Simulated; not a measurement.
# Magnetic state of Gd2In from several starts

Aim: find out whether Gd2In carries moments, and which collinear order costs least.

Program: an electronic-structure code. Level of theory: PBEsol with U = 6 eV on Gd f; plane-wave spin-polarised DFT, collinear, default PAW files, self-consistent single point. Results are calculated unless marked as measured.

Report form: the programs' logs are mostly left out.

In doubt: couplings from runs with rigid moments are approximate, which bears on exchange couplings and what follows from them.

## (1) The starting structure

It takes space group P6_3/mmc (No. 194, hexagonal). Conventional cell: a = 5.413 Å, b = 5.413 Å, c = 6.756 Å, α = 90.00°, β = 90.00°, γ = 120.00°. Nearest to Gd lie 5 In at 3.13 to 3.38 Å and 6 Gd at 3.55 Å. Gd has 8 Gd at 3.38 to 3.55 Å and 6 In at 3.55 Å nearest. In has 11 Gd at 3.13 to 3.55 Å nearest. Farther neighbours are not listed.

## (2) Order 1, typed as ferro ++++

The first start has every moment pointing the same way.

input.yaml reads:

```yaml
crystal:
  lattice:
    - [5.413, 0.0, 0.0]
    - [-2.7065, 4.6877955107, 0.0]
    - [0.0, 0.0, 6.756]
  atoms:
    - { symbol: Gd, position: [0.3333333333, 0.6666666667, 0.75], spin: 7.0 }
    - { symbol: Gd, position: [0.6666666667, 0.3333333333, 0.25], spin: 7.0 }
    - { symbol: Gd, position: [0.0, 0.0, 0.0], spin: 7.0 }
    - { symbol: Gd, position: [0.0, 0.0, 0.5], spin: 7.0 }
    - { symbol: In, position: [0.3333333333, 0.6666666667, 0.25] }
    - { symbol: In, position: [0.6666666667, 0.3333333333, 0.75] }
magnetization:
  spin_polarized: true
kpoints:
  mp_grid: { grid: [8, 8, 6] }
hamiltonian:
  xc: pbesol
  hubbard: { sites: [{ species: Gd, l: f, u_eff: 6.0 }] }
scf:
  occupations: { method: fermi_dirac, width: 0.05 }
  lower_state_search: "off"
checkpoint:
  write: ground.run
  compress: false
  write_wavefunctions: false
  write_every: 100000
```

Started as:

```sh
dft run input.yaml --threads 4 --pin off --max-ram 8192MiB --backend cpu --events-out ev --progress --plain --runs-dir out
```

Wall time 31 s (4 threads of Arm Neoverse V1, shared host); peak memory 1.3 GiB.

Site moment by atom:

```
atom  site moment (μB)
 Gd1              7.25
 Gd2              7.25
 Gd3              7.45
 Gd4              7.45
 In5             -0.05
 In6             -0.05
```

The run ends ferromagnetic, with moments up to 7.45 μB.

## (3) Order 2, typed as antiferro ++−−

Opposed moments come next; the k mesh has the same density, so that energies compare.

input.yaml, the sections that differ from step 2:

```yaml
crystal:
  lattice:
    - [5.413, 0.0, 0.0]
    - [-2.7065, 4.6877955107, 0.0]
    - [0.0, 0.0, 6.756]
  atoms:
    - { symbol: Gd, position: [0.3333333333, 0.6666666667, 0.75], spin: 7.0 }
    - { symbol: Gd, position: [0.6666666667, 0.3333333333, 0.25], spin: 7.0 }
    - { symbol: Gd, position: [0.0, 0.0, 0.0], spin: -7.0 }
    - { symbol: Gd, position: [0.0, 0.0, 0.5], spin: -7.0 }
    - { symbol: In, position: [0.3333333333, 0.6666666667, 0.25] }
    - { symbol: In, position: [0.6666666667, 0.3333333333, 0.75] }
output:
  write_density: true
  write_potential: true
  elf: true
  volumetric_format: npy
# magnetization, kpoints, hamiltonian, scf, checkpoint: as in step 2
```

Elapsed: 34 s, on 4 threads; peak memory 1.4 GiB.

Site moment by atom:

```
atom  site moment (μB)
 Gd1              7.06
 Gd2              7.06
 Gd3             -7.41
 Gd4             -7.41
 In5              0.01
 In6              0.01
```

The run ends ferrimagnetic, with moments up to 7.41 μB, 45.9 meV an atom above the first run in free energy.

Spin density in the ac plane at fractional y = 0.333, with atoms of Gd and In within 0.2 Å of it.

Ten even steps from '0' (0 e/Å³) to '9' (12 e/Å³), each cell a mean:
```
000000000000000
000000000000000
000000000000000
000000000000000
000000000000000
000000000000000
000000000000000
000000000000000
000000000000000
000000000000000
000000000000000
000000000110000
000000001573000
000000001794000
000000000231000
000000000000000
000000000000000
000000000000000
```
Columns run along a (5.4 Å), rows up along c (6.8 Å). Atoms in or near the plane, at fractional coordinates: Gd at (0.67, 0.25), In at (0.67, 0.75).

Valence density in the ac plane at fractional y = 0.333, with atoms of Gd and In within 0.2 Å of it. It is the smooth field of the valence electrons, not physical close to the nuclei.

Values in e/Å³, 18 rows by 15 columns, each cell a mean:
```
 0  0  0  0  0  0  0  0  0  0  0  0  0  0  0
 0  0  0  0  0  0  0  0  0  0  0  0  0  0  0
 0  0  0  0  0  0  0  0  1  2  3  2  1  0  0
 0  0  0  0  0  0  0  0  2  7  8  4  1  0  0
 0  0  0  0  0  0  0  1  3  8 10  5  1  0  0
 0  0  0  0  0  0  0  0  1  4  5  3  1  0  0
 0  0  0  0  0  0  0  0  0  1  1  1  0  0  0
 0  0  0  0  0  0  0  0  0  0  0  0  0  0  0
 0  0  0  0  0  0  0  0  0  0  0  0  0  0  0
 0  0  0  0  0  0  0  0  0  0  0  0  0  0  0
 0  0  0  0  0  0  0  0  0  1  1  0  0  0  0
 0  0  0  0  0  0  0  0  1  3  4  2  1  0  0
 0  0  0  0  0  0  0  1  3  9 10  6  2  0  0
 0  0  0  0  0  0  0  1  4 10 12  7  2  0  0
 0  0  0  0  0  0  0  0  2  6  7  4  1  0  0
 0  0  0  0  0  0  0  0  1  1  2  1  0  0  0
 0  0  0  0  0  0  0  0  0  0  0  0  0  0  0
 0  0  0  0  0  0  0  0  0  0  0  0  0  0  0
```
Columns run along a (5.4 Å), rows up along c (6.8 Å). Atoms in or near the plane, at fractional coordinates: Gd at (0.67, 0.25), In at (0.67, 0.75).

ELF in the ac plane at fractional y = 0.333, with atoms of Gd and In within 0.2 Å of it. It is the smooth field of the valence electrons, not physical close to the nuclei.

Ten even steps from '0' (0.00) to '9' (0.81), each cell a mean:
```
211123555444554
311124543333455
421134533222345
422235432001335
422235432000235
421235532102345
321124543333355
211123554334554
211123454434444
221123321111123
333333212554112
455553127999512
566664159879832
566664269759832
565554149999722
444443115886312
322233211222113
211123433222333
```
Columns run along a (5.4 Å), rows up along c (6.8 Å). Atoms in or near the plane, at fractional coordinates: Gd at (0.67, 0.25), In at (0.67, 0.75).

## (4) Order 3, typed as antiferro q=(0,1/2,1/2) +−+−+−+−

Wavevectors q are in fractions of the reciprocal vectors of the first cell as typed.

The cell is doubled to 12 atoms to hold this order.

input.yaml, the sections that differ from step 3:

```yaml
crystal:
  lattice:
    - [5.413, 0.0, 0.0]
    - [-5.413, 9.3755910214, 0.0]
    - [-2.7065, 4.6877955107, 6.756]
  atoms:
    - { symbol: Gd, position: [0.3333333333, 0.9583333334, 0.75], spin: 7.0 }
    - { symbol: Gd, position: [0.3333333333, 0.4583333333, 0.75], spin: -7.0 }
    - { symbol: Gd, position: [0.6666666667, 0.0416666666, 0.25], spin: 7.0 }
    - { symbol: Gd, position: [0.6666666667, 0.5416666666, 0.25], spin: -7.0 }
    - { symbol: Gd, position: [0.0, 0.0, 0.0], spin: 7.0 }
    - { symbol: Gd, position: [0.0, 0.5, 0.0], spin: -7.0 }
    - { symbol: Gd, position: [0.0, 0.75, 0.5], spin: 7.0 }
    - { symbol: Gd, position: [0.0, 0.25, 0.5], spin: -7.0 }
    - { symbol: In, position: [0.3333333333, 0.2083333333, 0.25] }
    - { symbol: In, position: [0.3333333333, 0.7083333333, 0.25] }
    - { symbol: In, position: [0.6666666667, 0.7916666666, 0.75] }
    - { symbol: In, position: [0.6666666667, 0.2916666666, 0.75] }
kpoints:
  mp_grid: { grid: [10, 5, 10] }
# magnetization, hamiltonian, scf, checkpoint: as in step 3
# output: removed
```

Wall time 6.5 min (4 threads); peak memory 7.8 GiB.

The run was cut off at its time limit.

## (5) Run 4 (antiferro q=(0,1/2,0) +−−++−−+)

A self-consistent run from these starting moments shows which magnetic state they lead to.

The cell is doubled to 12 atoms to hold this order.

input.yaml, the sections that differ from step 4:

```yaml
crystal:
  lattice:
    - [5.413, 0.0, 0.0]
    - [-5.413, 9.3755910214, 0.0]
    - [0.0, 0.0, 6.756]
  atoms:
    - { symbol: Gd, position: [0.3333333333, 0.3333333334, 0.75], spin: 7.0 }
    - { symbol: Gd, position: [0.3333333333, 0.8333333333, 0.75], spin: -7.0 }
    - { symbol: Gd, position: [0.6666666667, 0.1666666666, 0.25], spin: -7.0 }
    - { symbol: Gd, position: [0.6666666667, 0.6666666666, 0.25], spin: 7.0 }
    - { symbol: Gd, position: [0.0, 0.0, 0.0], spin: 7.0 }
    - { symbol: Gd, position: [0.0, 0.5, 0.0], spin: -7.0 }
    - { symbol: Gd, position: [0.0, 0.0, 0.5], spin: -7.0 }
    - { symbol: Gd, position: [0.0, 0.5, 0.5], spin: 7.0 }
    - { symbol: In, position: [0.3333333333, 0.3333333334, 0.25] }
    - { symbol: In, position: [0.3333333333, 0.8333333333, 0.25] }
    - { symbol: In, position: [0.6666666667, 0.1666666666, 0.75] }
    - { symbol: In, position: [0.6666666667, 0.6666666666, 0.75] }
kpoints:
  mp_grid: { grid: [8, 4, 6] }
# magnetization, hamiltonian, scf, checkpoint: as in step 4
```

It took 3.4 min on 4 threads; peak memory 5.8 GiB.

The run ends antiferromagnetic, with moments up to 7.35 μB, 30.3 meV an atom above the first run in free energy.

## (6) Order 5, typed as antiferro +−+−

The density is converged from the given moments; the state reached depends on that start.

input.yaml, the sections that differ from step 5:

```yaml
crystal:
  lattice:
    - [5.413, 0.0, 0.0]
    - [-2.7065, 4.6877955107, 0.0]
    - [0.0, 0.0, 6.756]
  atoms:
    - { symbol: Gd, position: [0.3333333333, 0.6666666667, 0.75], spin: 7.0 }
    - { symbol: Gd, position: [0.6666666667, 0.3333333333, 0.25], spin: -7.0 }
    - { symbol: Gd, position: [0.0, 0.0, 0.0], spin: 7.0 }
    - { symbol: Gd, position: [0.0, 0.0, 0.5], spin: -7.0 }
    - { symbol: In, position: [0.3333333333, 0.6666666667, 0.25] }
    - { symbol: In, position: [0.6666666667, 0.3333333333, 0.75] }
kpoints:
  mp_grid: { grid: [8, 8, 6] }
# magnetization, hamiltonian, scf, checkpoint: as in step 5
```

Elapsed: 55 s, on 4 threads; peak memory 1.5 GiB; 3.6 min of CPU time.

The run ends antiferromagnetic, with moments up to 7.34 μB, 33.4 meV an atom above the first run in free energy.

## (7) Start 6: antiferro q=(0,0,1/2) +−+−+−−+

This order needs a doubled cell of 12 atoms.

input.yaml, the sections that differ from step 6:

```yaml
crystal:
  lattice:
    - [5.413, 0.0, 0.0]
    - [-2.7065, 4.6877955107, 0.0]
    - [0.0, 0.0, 13.512]
  atoms:
    - { symbol: Gd, position: [0.3333333333, 0.6666666667, 0.375], spin: 7.0 }
    - { symbol: Gd, position: [0.3333333333, 0.6666666667, 0.875], spin: -7.0 }
    - { symbol: Gd, position: [0.6666666667, 0.3333333333, 0.125], spin: 7.0 }
    - { symbol: Gd, position: [0.6666666667, 0.3333333333, 0.625], spin: -7.0 }
    - { symbol: Gd, position: [0.0, 0.0, 0.0], spin: 7.0 }
    - { symbol: Gd, position: [0.0, 0.0, 0.5], spin: -7.0 }
    - { symbol: Gd, position: [0.0, 0.0, 0.25], spin: -7.0 }
    - { symbol: Gd, position: [0.0, 0.0, 0.75], spin: 7.0 }
    - { symbol: In, position: [0.3333333333, 0.6666666667, 0.125] }
    - { symbol: In, position: [0.3333333333, 0.6666666667, 0.625] }
    - { symbol: In, position: [0.6666666667, 0.3333333333, 0.375] }
    - { symbol: In, position: [0.6666666667, 0.3333333333, 0.875] }
kpoints:
  mp_grid: { grid: [8, 8, 3] }
# magnetization, hamiltonian, scf, checkpoint: as in step 6
```

The job ended after 85 s (4 threads; peak memory 2.8 GiB).

The run ends antiferromagnetic, with moments up to 7.46 μB, 31.3 meV an atom above the first run in free energy.

## (8) The states side by side

Lowest of the starts tried; no proof of the ground state. Ranking, by row:

```
                   typed order        final state  order kept  energy over the lowest (meV an atom)  energy (meV a magnetic atom)  largest moment (μB)  net moment (μB a cell)  atoms
                    ferro ++++      ferromagnetic         yes                                     0                             0                7.446                    30.5      6
antiferro q=(0,1/2,0) +--++--+  antiferromagnetic         yes                                 30.31                         45.47                 7.35                       0     12
antiferro q=(0,0,1/2) +-+-+--+  antiferromagnetic         yes                                 31.26                         46.89                 7.46                       0     12
                antiferro +-+-  antiferromagnetic         yes                                 33.42                         50.12                7.343                       0      6
                antiferro ++--      ferrimagnetic         yes                                 45.86                         68.79                7.407                  -1.147      6
```

## (9) Check by the couplings

Couplings from a run on the lowest state (rigid moments), for some of the shells:

```
 pair  distance (Å)  mean J (meV)  range within the shell (meV)
Gd–Gd          3.38          10.2                             0
Gd–Gd          3.55          7.51                             0
Gd–Gd          4.60       -0.0662                             0
Gd–Gd          5.41        3.6e-4                          0.81
Gd–Gd          5.95       -0.0948                             0
Gd–Gd          6.38        -0.258                             0
Gd–Gd          6.47        -0.238                             0
Gd–Gd          6.76        -0.946                          0.35
```

With E = −Σ J e·e over ordered pairs, summed pair by pair out to 9.70 Å, the orders cost (meV a magnetic atom):

```
                   typed order  self-consistent  from the couplings
                    ferro ++++              0.0                 0.0
antiferro q=(0,1/2,0) +--++--+             45.5                61.4
antiferro q=(0,0,1/2) +-+-+--+             46.9                70.1
                antiferro +-+-             50.1                64.1
                antiferro ++--             68.8                88.7
```

## (10) Results

```
lowest state found                : ferromagnetic (typed ferro ++++)
largest site moment in that state : 7.45 μB
net moment a cell in that state   : 30.5 μB
next state                        : antiferromagnetic, 45.5 meV a magnetic atom higher
```

What this shows: Of the runs that finished, the ferromagnetic state from the start «ferro ++++» lies lowest, with moments up to 7.45 μB, 45 meV a magnetic atom below the next, an antiferromagnetic state. The moments on Gd change by no more than 3 % between the orders, so they keep their size. The couplings rank the orders otherwise than the self-consistent runs; why was not tested. Not in the ranking, since the run did not finish: «antiferro q=(0,1/2,1/2) +−+−+−+−».

Caveats: Only free energies at a smearing of 0.05 eV are compared; with states at the Fermi level the differences shift at zero width. Only the starts of this study were tried, which is no proof of the ground state: further patterns and wavevectors are not in the ranking. The cell is a database entry; whether it is the phase that this substance takes at low temperature was not checked, so the results belong to this structure alone. The program's own search for lower states was off in the run that this rests on. The 4f shell is half filled, so it carries no orbital moment to first order.

[Logs and program files are shortened in this print: banners, set-up blocks, solver, clock and traceback lines can be left out without a mark of their own.]

[Logs are printed without paths, hosts, clocks, repeated set-up lines and the standing remarks that a program may print on its own settings, such as how far it seeks lower states.]

[Hosts, paths, dates, database ids (printed as entryN), source tags and the programs' standing remarks are cut or masked in the printed files.]

[Where a cell is said to come from a database of computed structures, the database is the Materials Project.]
